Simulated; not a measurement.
## Angle-resolved view of bilayer GaS

How far below the vacuum do the levels of bilayer GaS lie, and where along the normal do they sit?

Main program and level: unnamed code; DFT, PBEsol, plane-wave PAW, default files, scalar-relativistic, in the first sound run; inputs show where later runs differ.

## Step 1: The starting structure

Symmetry: P6_3/mmc, No. 194, hexagonal system. Conventional cell: a = 3.585 Å, b = 3.585 Å, c = 15.500 Å, α = 90.00°, β = 90.00°, γ = 120.00°. Ga has 3 S at 2.34 Å and 1 Ga at 2.48 Å nearest. Nearest to S lie 3 Ga at 2.34 Å. Farther neighbours and most contacts between anions are not listed.

## Step 2: The crystal that the slab is cut from

The crystal itself, as given and without relaxation, is the reference for what the surface changes.

input.yaml reads:

```yaml
crystal:
  lattice:
    - [3.585, 0.0, 0.0]
    - [-1.7925, 3.1047010726, 0.0]
    - [0.0, 0.0, 15.5]
  atoms:
    - { symbol: Ga, position: [0.6666666667, 0.3333333333, 0.83] }
    - { symbol: Ga, position: [0.3333333333, 0.6666666667, 0.33] }
    - { symbol: Ga, position: [0.6666666667, 0.3333333333, 0.67] }
    - { symbol: Ga, position: [0.3333333333, 0.6666666667, 0.17] }
    - { symbol: S, position: [0.6666666667, 0.3333333333, 0.4] }
    - { symbol: S, position: [0.3333333333, 0.6666666667, 0.9] }
    - { symbol: S, position: [0.6666666667, 0.3333333333, 0.1] }
    - { symbol: S, position: [0.3333333333, 0.6666666667, 0.6] }
kpoints:
  mp_grid: { grid: [12, 12, 2] }
scf:
  occupations: { method: fermi_dirac, width: 0.02 }
  n_extra_bands: 12
hamiltonian:
  xc: pbesol
  pseudopotentials: { kind: paw }
output:
  forces: true
  stress: true
  efg: { contact_densities: true }
  dos:
    projected: true
    de: 0.05
    e_range: [-30, 12]
    nscf_kmesh: { grid: [12, 12, 4] }
```

Started as:

```
> dft run input.yaml --threads 4 --pin off --max-ram 10240MiB --backend cpu --events-out ev --progress --plain --runs-dir out
```

Numbers of over 12 decimals in the logs are rounded to 6 here.

Log:

```text
scf.n_extra_bands = 12 over 38 filled bands (N_el = 76.0): the run solves 50 bands
Engine: dft, aarch64-unknown-linux-gnu
Pseudopotentials: kind: paw
Pseudopotential: Ga, paw, valence charge 13, recommended cutoff 420 eV (normal), Ga.paw
Pseudopotential: S, paw, valence charge 6, recommended cutoff 420 eV (normal), S.paw
Functional definition: PBEsol
  exchange = pbesol_x
  correlation = pbesol_c
Crystal: 8 atoms, lattice volume = 172.520 Å³
Basis set: ecut = 420 eV, 3333 PW (Γ), exchange–correlation on 48×48×216 points (8 copies of the dense FFT grid, shifted against one another)
Bands: 50, of which v1, the nominal top of the filled ones, is band 38 counted from 1 (37 counted from 0)
Symmetry: 24 space group operations
Space group: P63/mmc (ITA 194), of the structure as read, at distance tolerance 5.6e-5 Å
k-points: 38 of 288
Non-local potential: Ga, projectors of the file, l = 0: 2, l = 1: 2, l = 2: 3, l = 3: 1
Non-local potential: S, projectors of the file, l = 0: 2, l = 1: 2, l = 2: 2
PAW form: soft (Blöchl's): semilocal exchange-correlation on the pseudo side does not see the compensation charge
PAW frozen core: Ga, regenerated for the run's functional, and the local potential with it (the file was generated under x = pbe(κ = 0.804, μ = 0.219515), c = pbe(β = 0.066725))
PAW frozen core: S, regenerated for the run's functional, and the local potential with it (the file was generated under x = pbe(κ = 0.804, μ = 0.219515), c = pbe(β = 0.066725))
PAW one-centre angular grid: Ga, 590 points (default); XC on 64 Gauss nodes
PAW one-centre angular grid: S, 110 points (default); XC on 64 Gauss nodes
Initial density: superposition of atomic densities (neutral atoms: chi_scale 0, normalization atom), corrected by the library's trained network
Initial wavefunctions: pseudopotential atomic-orbital guess
Functional: x = pbesol(κ = 0.804, μ = 0.123457), c = pbesol(β = 0.046)
SCF iter   1: F=—  HF=-18517.649294 eV  |F-HF|=—  |Δ(HF+E_count)|=         —  Δρ=5.11e-3  dr2=7.80e-2  ethr=1.77e-3  ⟨swp⟩=6.0  Hψ=7276  notcnv=0  defer=7
preconditioner: auto → Resta (q_TF=auto, 2.380 Å⁻¹)  ε∞=3.7  [insulator: Δε(μ)=1.399 eV  Ē_g=14.864 eV  σ=0.020 eV  W_gap=1.00  n_scr=52 (ndim 8)  ℏωp=24.6 eV  f_vac=0.035  D(μ)=0.00/eV (n_scr^D=0)  ε∞_Penn≈3.7]
SCF iter   2: F=—  HF=-18517.631390 eV  |F-HF|=—  |Δ(HF+E_count)|=   1.79e-2  Δρ=1.63e-3  dr2=5.69e-3  ethr=1.03e-4  ⟨swp⟩=2.6  Hψ=2873  notcnv=0  defer=286
SCF iter   3: F=—  HF=-18517.630546 eV  |F-HF|=—  |Δ(HF+E_count)|=   8.44e-4  Δρ=6.48e-4  dr2=8.58e-4  ethr=7.49e-6  ⟨swp⟩=2.0  Hψ=2085  notcnv=0  defer=286
SCF iter   4: F=—  HF=-18517.630582 eV  |F-HF|=—  |Δ(HF+E_count)|=   3.53e-5  Δρ=1.39e-4  dr2=2.98e-5  ethr=1.13e-6  ⟨swp⟩=2.7  Hψ=2798  notcnv=0  defer=286
SCF iter   5: F=—  HF=-18517.630650 eV  |F-HF|=—  |Δ(HF+E_count)|=   6.81e-5  Δρ=7.89e-5  dr2=1.19e-5  ethr=3.93e-8  ⟨swp⟩=2.0  Hψ=3058  notcnv=0  defer=286
SCF iter   6: F=—  HF=-18517.630642 eV  |F-HF|=—  |Δ(HF+E_count)|=   7.32e-6  Δρ=2.25e-5  dr2=7.26e-7  ethr=1.56e-8  ⟨swp⟩=2.0  Hψ=3058  notcnv=0  defer=286
SCF iter   7: F=-18517.630644 eV  HF=-18517.630644 eV  |F-HF|=6.82e-8  |Δ(HF+E_count)|=   1.18e-6  Δρ=3.79e-6  dr2=3.03e-8  ethr=1.32e-10  ⟨swp⟩=9.8  Hψ=8931  notcnv=0
SCF 1 converged in 7 iterations: F = -18517.630644 eV  dr2 = 3.03e-8
  greatest PAW one-centre occupation: 0.995 electrons in one spin orbital (limit 2), on the Ga atom at site 2 (counted from 0), in its partial waves of l = 2
NSCF: frozen V_eff on 57 k-points
SCF converged after 7 iterations
Free energy (F): -18517.630644 eV
Harris-Foulkes:  -18517.630644 eV  (|F-HF|=6.82e-8)
Internal energy: -18517.630644 eV  (E = F + TS)
E sigma→0 (E₀):  -18517.630644 eV
Fermi energy:    6.983769 eV
--- Per-component energies (eV) ---
  E_band       = -323.620228
  E_kinetic    = 887.134278
  E_local      = -9996.312238  (includes V_loc(G=0)·N_el)
  E_nonlocal   = 1820.576333
  E_hartree    = 4606.304209
  E_xc         = -656.687243
  E_vxc        = -579.452498  (∫ρ·V_xc dr)
  E_paw        = -10136.572461  (= ΣΔE_a)
  E_vpaw       = -1668.171957  (= ΣTr[D̂ρ^β])
  E_aug_tail   = -0.000447  (compensation charges beyond the density's cutoff)
  E_ewald      = -5045.772784
  E_core_change = 3.699709  (= ΣΔE_core)
  E_smearing   = -0.000000  (= −TS)
  E_closure    = 0.000000  (closes the sum)
  Σ components = -18517.630644   (vs F -18517.630644, Δ=0.00e0)
--- Forces (eV/Å), atoms counted from 1 ---
  atom   1  Ga    -0.00000000     0.00000000    -0.21153964
  atom   2  Ga    -0.00000000    -0.00000000    -0.21153964
  atom   3  Ga    -0.00000000     0.00000000     0.21153964
  atom   4  Ga     0.00000000    -0.00000000     0.21153964
  atom   5  S      0.00000000     0.00000000    -0.10957990
  atom   6  S      0.00000000    -0.00000000    -0.10957990
  atom   7  S      0.00000000     0.00000000     0.10957990
  atom   8  S     -0.00000000    -0.00000000     0.10957990
  max |Σ_I F_I| component: 6.94e-17 eV/Å
--- Stress (GPa, compression-positive) ---
       -0.710147       0.000000       0.000000
        0.000000      -0.710147       0.000000
        0.000000       0.000000      -1.138248
  P = ⅓ Tr σ = -0.8528 GPa (-8.528 kbar)
--- PAW observables at the nuclei: V_zz in 10²¹ V/m², potentials from the cell's mean, atoms counted from 1 ---
  atom   1  Ga V_zz =    -7.245659   η = 0.0000   by run symmetry: allowed
            electrostatic potential = -4128.975331 V   contact ρ = 187048.274926 e/Å³
  atom   2  Ga V_zz =    -7.245659   η = 0.0000   by run symmetry: allowed
            electrostatic potential = -4128.975331 V   contact ρ = 187048.274926 e/Å³
  atom   3  Ga V_zz =    -7.245659   η = 0.0000   by run symmetry: allowed
            electrostatic potential = -4128.975331 V   contact ρ = 187048.274926 e/Å³
  atom   4  Ga V_zz =    -7.245659   η = 0.0000   by run symmetry: allowed
            electrostatic potential = -4128.975331 V   contact ρ = 187048.274926 e/Å³
  atom   5  S  V_zz =    -5.601662   η = 0.0000   by run symmetry: allowed
            electrostatic potential = -1632.286274 V   contact ρ = 19702.586446 e/Å³
  atom   6  S  V_zz =    -5.601662   η = 0.0000   by run symmetry: allowed
            electrostatic potential = -1632.286274 V   contact ρ = 19702.586446 e/Å³
  atom   7  S  V_zz =    -5.601662   η = 0.0000   by run symmetry: allowed
            electrostatic potential = -1632.286274 V   contact ρ = 19702.586446 e/Å³
  atom   8  S  V_zz =    -5.601662   η = 0.0000   by run symmetry: allowed
            electrostatic potential = -1632.286274 V   contact ρ = 19702.586446 e/Å³
--- Band table (eV; the first three rows and the last of 38) ---
  k-point 0: bands = [... 34 lower, 4.7653, 4.8324, 4.8324, 6.2619, 7.7977, 8.5157, 8.9760, 9.1902, ... 8 higher]
  k-point 1: bands = [... 34 lower, 4.8019, 4.8019, 5.5077, 5.5077, 8.2568, 8.2568, 9.0640, 9.0640, ... 8 higher]
  k-point 2: bands = [... 34 lower, 4.6285, 4.7359, 5.0135, 6.2182, 8.2637, 8.8470, 9.3700, 9.5789, ... 8 higher]
  k-point 37: bands = [... 34 lower, 3.6883, 3.6883, 4.4127, 4.4127, 8.1577, 8.1577, 9.2581, 9.2581, ... 8 higher]
```

Run time: 12 s. Hardware: 4 threads of Arm Neoverse V1, shared host; peak memory 0.69 GiB; 44 s of CPU time.

Numbers from this step:

* free energy: -18517.6306 eV
* Fermi energy: 6.984 eV
* symmetry operations: 24
* pressure: -0.8528 GPa
* gap on the k-mesh: 1.463 eV
* zero of energy: valence-band maximum
* share of occupied states in no projected shell: 0.0032 of the occupied states in the window

The DOS has structure finer than the step of the table below, so its rows give means over 1 eV, whole bins alone (the curve runs from -16.6 to 5.40 eV). Peaks (eV: height): total -15.1: 43.9, -14.7: 108; S 3p -6.5: 3.37, -4.2: 4.17, -2.3: 7.43, 2.9: 2.40; Ga 4p -4.2: 1.95, 2.2: 2.41, 4.4: 4.09, 5.1: 6.84; S 3s -15.1: 4.54, -12.4: 5.58, -6.6: 0.917; Ga 4s -7.3: 3.19, -6.6: 3.41, 2.9: 2.96, 5.1: 0.479.

Table of DOS by E, zero at the valence-band maximum; means over each step; values in states/eV/cell:

```csv
E (eV),total,S 3p,Ga 4p,S 3s,Ga 4s,Ga 3d
-16,0,0,0,0,0,0
-15,38.4,0.148,0.207,0.824,0.0824,37.2
-14,2.69,0.0215,0.161,0.575,0.215,1.71
-13,3.77,0.0688,0.695,2.13,0.352,0.507
-12,3.12,0.0223,0.530,2.05,0.0929,0.412
-11,0,0,0,0,0,0
-10,0,0,0,0,0,0
-9,0,0,0,0,0,0
-8,0.143,0.0570,0.00862,0.00238,0.0727,6.0e-4
-7,4.51,1.62,0.556,0.326,1.96,0.0207
-6,1.91,0.900,0.261,0.140,0.588,0.00996
-5,1.36,0.771,0.200,0.113,0.259,0.00891
-4,5.00,3.17,1.33,0.159,0.281,0.0278
-3,6.98,5.28,1.34,0.121,0.146,0.0470
-2,5.57,4.05,1.15,0.0818,0.218,0.0366
-1,2.22,1.38,0.565,0.0246,0.198,0.00913
0,0.284,0.203,0.0530,0.00302,0.0189,0.00141
1,0.00804,0.00180,0.00406,0.00103,5.5e-4,0
2,3.40,1.01,1.30,0.223,0.578,0.0125
3,4.56,1.39,0.988,0.230,1.63,0.00653
4,4.06,0.597,2.18,0.251,0.212,0.00582
```

Simulated valence spectra by photon energy, shown to 13 eV, since a deeper line would dwarf them at some energies; the 100 % can be that line's tail at the edge; this run's widths, added to any smearing of the DOS itself: Gaussian 0.1 eV, Lorentzian 0.1 eV plus 0.05 an eV of depth. Intensity against binding energy, zero at the valence-band maximum; values in % of the maximum within 13 eV:

```csv
binding energy (eV),21.2 eV,60 eV,400 eV,1486.7 eV,5950 eV
-1,0.839,1.49,1.28,1.03,0.623
0,3.30,3.78,2.36,2.19,1.53
1,33.3,30.2,14.2,16.5,14.5
2,59.1,52.7,24.2,25.8,18.3
3,85.1,76.5,34.2,35.0,21.8
4,54.5,51.0,24.2,28.9,24.8
5,14.9,18.7,9.95,13.3,15.9
6,15.3,21.9,12.0,18.4,26.7
7,19.3,32.8,17.9,32.7,55.1
8,3.33,8.87,7.43,8.20,9.90
9,0.978,7.13,7.88,6.30,4.35
10,0.526,9.73,11.3,8.66,5.15
11,0.341,17.4,19.3,16.0,10.7
12,-,62.5,55.0,62.0,60.1
```

The spectra weight each projected shell by its atomic cross section (Dirac–Hartree–Slater) and angular factor, for linear light with the analyser at 10° from the polarisation. Broadening, on top of any smearing of the DOS itself: a Gaussian of 0.1 eV and a Lorentzian of 0.1 eV plus 0.05 times the binding energy (full widths), Fermi edge at 300 K. Curves are cut 10 eV under the photon energy, above any shell that the free atom's threshold puts out of reach, or at the lower edge of the window: 11.2 eV at 21.2 eV, 16.6 eV at 60 eV, 16.6 eV at 400 eV, 16.6 eV at 1486.7 eV and 16.6 eV at 5950 eV. Dipole terms alone, which is rough above 3 keV; no background, satellites or final-state effects.

How the area divides among the shells (%):

```csv
shell,21.2 eV,60 eV,400 eV,1486.7 eV,5950 eV
Ga 4s,0.2,1.9,0.9,4.9,25.8
Ga 4p,9.4,0.2,0.6,2.4,4.3
Ga 3d,0.0,73.2,90.1,74.7,27.4
S 3s,0.0,9.1,3.2,12.0,38.5
S 3p,90.5,15.6,5.2,6.0,4.0
```

## Step 3: Relaxation

System of this step: GaS. The cell holds 8 atoms: 4 S and 4 Ga. Cell: a = 3.585 Å, b = 3.585 Å, c = 27.400 Å, α = 90.0°, β = 90.0°, γ = 120.0°. It derives from GaS. How the cell was made: sheets cut from a layered crystal; 2 sheets. Regions: L1, 1 atom (1 S); L2, 1 atom (1 Ga); L3, 1 atom (1 Ga); rest, 5 atoms (3 S and 2 Ga). Vacuum lies along c.

The cut or typed positions aren't at rest, and spectra shift with geometry, so the relaxation comes first. A dispersion term is on, which sets the spacing of the sheets.

input.yaml reads:

```yaml
crystal:
  lattice:
    - [3.585, 0.0, 0.0]
    - [-1.7925, 3.104701073, 0.0]
    - [0.0, 0.0, 27.4]
  atoms:
    - { symbol: S, position: [0.333333333, 0.666666667, 0.726277372] }
    - { symbol: Ga, position: [0.666666667, 0.333333333, 0.686678832] }
    - { symbol: Ga, position: [0.666666667, 0.333333333, 0.596167883] }
    - { symbol: S, position: [0.333333333, 0.666666667, 0.556569343] }
    - { symbol: S, position: [0.666666667, 0.333333333, 0.443430657] }
    - { symbol: Ga, position: [0.333333333, 0.666666667, 0.403832117] }
    - { symbol: Ga, position: [0.333333333, 0.666666667, 0.313321168] }
    - { symbol: S, position: [0.666666667, 0.333333333, 0.273722628] }
kpoints:
  mp_grid: { grid: [6, 6, 1] }
scf:
  occupations: { method: fermi_dirac, width: 0.02 }
  n_extra_bands: 8
hamiltonian:
  xc: pbesol
  pseudopotentials: { kind: paw }
  dispersion: d3bj
output:
  forces: true
  write_potential: true
  volumetric_format: []
relax:
  f_tol: 0.03
  max_steps: 45
```

Log:

```text
[...]
Crystal: 8 atoms, lattice volume = 304.972 Å³
Basis set: ecut = 420 eV, 5857 PW (Γ), exchange–correlation on 48×48×384 points (8 copies of the dense FFT grid, shifted against one another)
Bands: 46, of which v1, the nominal top of the filled ones, is band 38 counted from 1 (37 counted from 0)
Symmetry: 12 space group operations
[...]
k-points: 7 of 36
[...]
SCF iter   1: F=—  HF=-18519.271754 eV  |F-HF|=—  |Δ(HF+E_count)|=         —  Δρ=3.98e-3  dr2=1.28e-1  ethr=1.77e-3  ⟨swp⟩=8.1  Hψ=1374  notcnv=0
[...]
SCF iter   6: F=-18519.244920 eV  HF=-18519.244922 eV  |F-HF|=1.82e-6  |Δ(HF+E_count)|=   2.50e-5  Δρ=4.49e-5  dr2=4.94e-6  ethr=2.96e-8  ⟨swp⟩=11.1  Hψ=3333  notcnv=0
SCF 1 converged in 6 iterations: F = -18519.244920 eV  dr2 = 4.94e-6
[...]
relax step   1: F+E_penalty+E_count = -18519.24492029 eV  Δ(F+E_penalty+E_count) = +0.000e0 eV  max|allowed force component| = 2.465e-1 eV/Å  Δτ_max = 0.0000 Å  (6 SCF iters, dr2 threshold 2.25e-5 eV, accepted)
[...]
iter 1 solved again at ethr=2.73e-4 eV; its pass at ethr=3.10e-3 eV (dr2=2.07e-1 eV) is discarded
[...]
SCF iter   7: F=-18519.277750 eV  HF=-18519.277750 eV  |F-HF|=2.33e-8  |Δ(HF+E_count)|=   1.67e-6  Δρ=1.35e-5  dr2=5.23e-7  ethr=5.00e-9  ⟨swp⟩=11.0  Hψ=3101  notcnv=0
SCF 2 converged in 7 iterations: F = -18519.277750 eV  dr2 = 5.23e-7
relax step   2: F+E_penalty+E_count = -18519.27774967 eV  Δ(F+E_penalty+E_count) = -3.283e-2 eV  max|allowed force component| = 7.959e-2 eV/Å  Δτ_max = 0.1945 Å  (7 SCF iters, dr2 threshold 3.80e-6 eV, accepted)
SCF iter   1: F=—  HF=-18519.281380 eV  |F-HF|=—  |Δ(HF+E_count)|=         —  Δρ=3.90e-3  dr2=2.10e-2  ethr=2.60e-4  ⟨swp⟩=5.3  Hψ=1040  notcnv=0  defer=26
[...]
SCF iter   7: F=-18519.278168 eV  HF=-18519.278168 eV  |F-HF|=9.76e-9  |Δ(HF+E_count)|=   1.84e-7  Δρ=4.13e-6  dr2=5.76e-8  ethr=1.32e-10  ⟨swp⟩=10.0  Hψ=2550  notcnv=0
SCF 3 converged in 7 iterations: F = -18519.278168 eV  dr2 = 5.76e-8
relax step   3: F+E_penalty+E_count = -18519.27816778 eV  Δ(F+E_penalty+E_count) = -4.181e-4 eV  max|allowed force component| = 3.966e-2 eV/Å  Δτ_max = 0.0609 Å  (7 SCF iters, accepted)
SCF iter   1: F=—  HF=-18519.279960 eV  |F-HF|=—  |Δ(HF+E_count)|=         —  Δρ=1.92e-3  dr2=4.84e-3  ethr=6.54e-5  ⟨swp⟩=3.7  Hψ=769  notcnv=0  defer=26
[...]
SCF iter   6: F=-18519.279340 eV  HF=-18519.279340 eV  |F-HF|=5.45e-8  |Δ(HF+E_count)|=   3.91e-7  Δρ=5.27e-6  dr2=8.60e-8  ethr=1.32e-10  ⟨swp⟩=8.0  Hψ=2657  notcnv=0
SCF 4 converged in 6 iterations: F = -18519.279340 eV  dr2 = 8.60e-8
relax step   4: F+E_penalty+E_count = -18519.27934020 eV  Δ(F+E_penalty+E_count) = -1.172e-3 eV  max|allowed force component| = 7.298e-3 eV/Å  Δτ_max = 0.0293 Å  (6 SCF iters, accepted)
NSCF: frozen V_eff on 7 k-points
the band table was solved once a step of the walk had ended and its energy, with any forces and stress, was formed, with the checks that follow a solve (1926 applications of the Hamiltonian). They found nothing against the state; the energy, forces and stress were not computed again (output.eigenvalues in the input reference)
SCF converged after 6 iterations
Free energy (F): -18519.279340 eV
[...]
Internal energy: -18519.279340 eV  (E = F + TS)
E sigma→0 (E₀):  -18519.279340 eV
Fermi energy:    1.745856 eV
[...]
--- Forces (eV/Å), atoms counted from 1 ---
  atom   1  S     -0.00000000     0.00000000    -0.00729838
  atom   2  Ga     0.00000000    -0.00000000    -0.00241419
  atom   3  Ga    -0.00000000    -0.00000000     0.00298219
  atom   4  S      0.00000000     0.00000000     0.00534607
  atom   5  S      0.00000000    -0.00000000    -0.00534607
  atom   6  Ga     0.00000000     0.00000000    -0.00298219
  atom   7  Ga     0.00000000     0.00000000     0.00241419
  atom   8  S     -0.00000000    -0.00000000     0.00729838
  max |Σ_I F_I| component: 9.25e-18 eV/Å
--- Band table (eV; the first three rows and the last of 7) ---
  k-point 0: bands = [... 34 lower, -0.3347, -0.3347, -0.0151, 0.8208, 2.8674, 3.2748, 3.8476, 4.0288, ... 4 higher]
  k-point 1: bands = [... 34 lower, -0.7568, -0.6834, 0.2658, 0.7720, 3.9239, 4.0241, 4.1301, 4.3194, ... 4 higher]
  k-point 2: bands = [... 34 lower, -1.3612, -1.2662, -0.0804, 0.0213, 2.9158, 3.2424, 3.4698, 3.7158, ... 4 higher]
  k-point 6: bands = [... 34 lower, -1.2978, -1.2978, -0.8284, -0.8284, 2.8839, 3.2387, 4.3900, 4.3900, ... 4 higher]
--- Relaxed structure (4 steps of the walk, 4 accepted, 0 SCFs on fresh bases) ---
  F+E_penalty+E_count = -18519.27934020 eV   max|allowed force component| = 7.298e-3 eV/Å
  atoms:
    - { symbol: S, position: [0.333333, 0.666667, 0.719917] }
    - { symbol: Ga, position: [0.666667, 0.333333, 0.680758] }
    - { symbol: Ga, position: [0.666667, 0.333333, 0.592261] }
    - { symbol: S, position: [0.333333, 0.666667, 0.553288] }
    - { symbol: S, position: [0.666667, 0.333333, 0.446712] }
    - { symbol: Ga, position: [0.333333, 0.666667, 0.407739] }
    - { symbol: Ga, position: [0.333333, 0.666667, 0.319242] }
    - { symbol: S, position: [0.666667, 0.333333, 0.280083] }
```

Run time: 6.5 s. Hardware: 4 threads; peak memory 0.7 GiB.

The steps of the relaxation:

```csv
step,energy less that of the first step (eV),largest force component (eV/Å)
1,0.0000,0.2465
2,-0.0328,0.0796
3,-0.0332,0.0397
4,-0.0344,0.0073
```

The run keeps the 12 symmetry operations that it works with, so distortions that break them were not tested.

The atoms that moved most (Å):

```csv
atom,dx,dy,dz,length
S8,0.000,0.000,0.174,0.174
S1,0.000,0.000,-0.174,0.174
Ga2,0.000,0.000,-0.162,0.162
Ga7,0.000,0.000,0.162,0.162
Ga6,0.000,0.000,0.107,0.107
Ga3,0.000,0.000,-0.107,0.107
S4,0.000,0.000,-0.090,0.090
S5,0.000,0.000,0.090,0.090
```

A gap read on the k-mesh alone can miss the band edges.

This step gave:

- free energy: -18519.2793 eV
- Fermi energy: 1.746 eV
- symmetry operations: 12
- gap on the k-mesh: 1.864 eV
- ionisation potential, upper face: 5.856 eV
- upper vacuum level less the lowest empty level (Kohn–Sham affinity): 3.992 eV
- ionisation potential, lower face: 5.856 eV

The relaxation ends 4.3 meV an atom lower, with a largest force component of 0.0073 eV/Å.

(Continued in part 2 of 4.)

[Logs are printed without paths, hosts, clocks, repeated set-up lines and the standing remarks that a program may print on its own settings, such as how far it seeks lower states.]

[Hosts, paths, dates, database ids (printed as entryN), source tags and the programs' standing remarks are cut or masked in the printed files.]

[Maps of the electrostatic potential energy from the program leave out the sawtooth potential of an applied field or a dipole correction, so their vacuum need not be flat; work functions include it.]
